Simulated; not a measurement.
# Calculated records

**LiHF2 (R-3m) as a reference phase**

Symmetry: R-3m, No. 166, trigonal system. Conventional cell: a = 2.990 Å, b = 2.990 Å, c = 13.138 Å, α = 90.00°, β = 90.00°, γ = 120.00°. Li has 6 F at 2.02 Å nearest. Nearest to H lie 2 F at 1.14 Å. Nearest to F lie 1 H at 1.14 Å and 3 Li at 2.02 Å. Farther neighbours and most contacts between anions are not listed.

```yaml
method: plane-wave PAW DFT, PBEsol; relaxation of a reference phase for chemical potentials; PAW set soft_1
program: unnamed code
settings: cutoff 420 eV, 11×11×11 k-mesh, smearing width 0.01 eV, PAW set soft 1
cost: 1 run, 7.6 s in all on 4 threads of Arm Neoverse V1, shared host (the runs of this entry)
formation_energy_from_li_bcc_h_h2_molecule_and_f_f2_molecule: -2.364 eV/atom
volume_per_atom_start_and_end: 8.14 and 8.48 Å³
cell_vectors_at_the_end_lengths: 4.707, 4.707, 4.707 Å
```

The cell grew by 4.2 % in volume. The energy per atom is on the program's own zero and has a meaning only in differences between runs alike.

[Logs are printed without paths, hosts, clocks, repeated set-up lines and the standing remarks that a program may print on its own settings, such as how far it seeks lower states.]

[Hosts, paths, dates, database ids (printed as entryN), source tags and the programs' standing remarks are cut or masked in the printed files.]
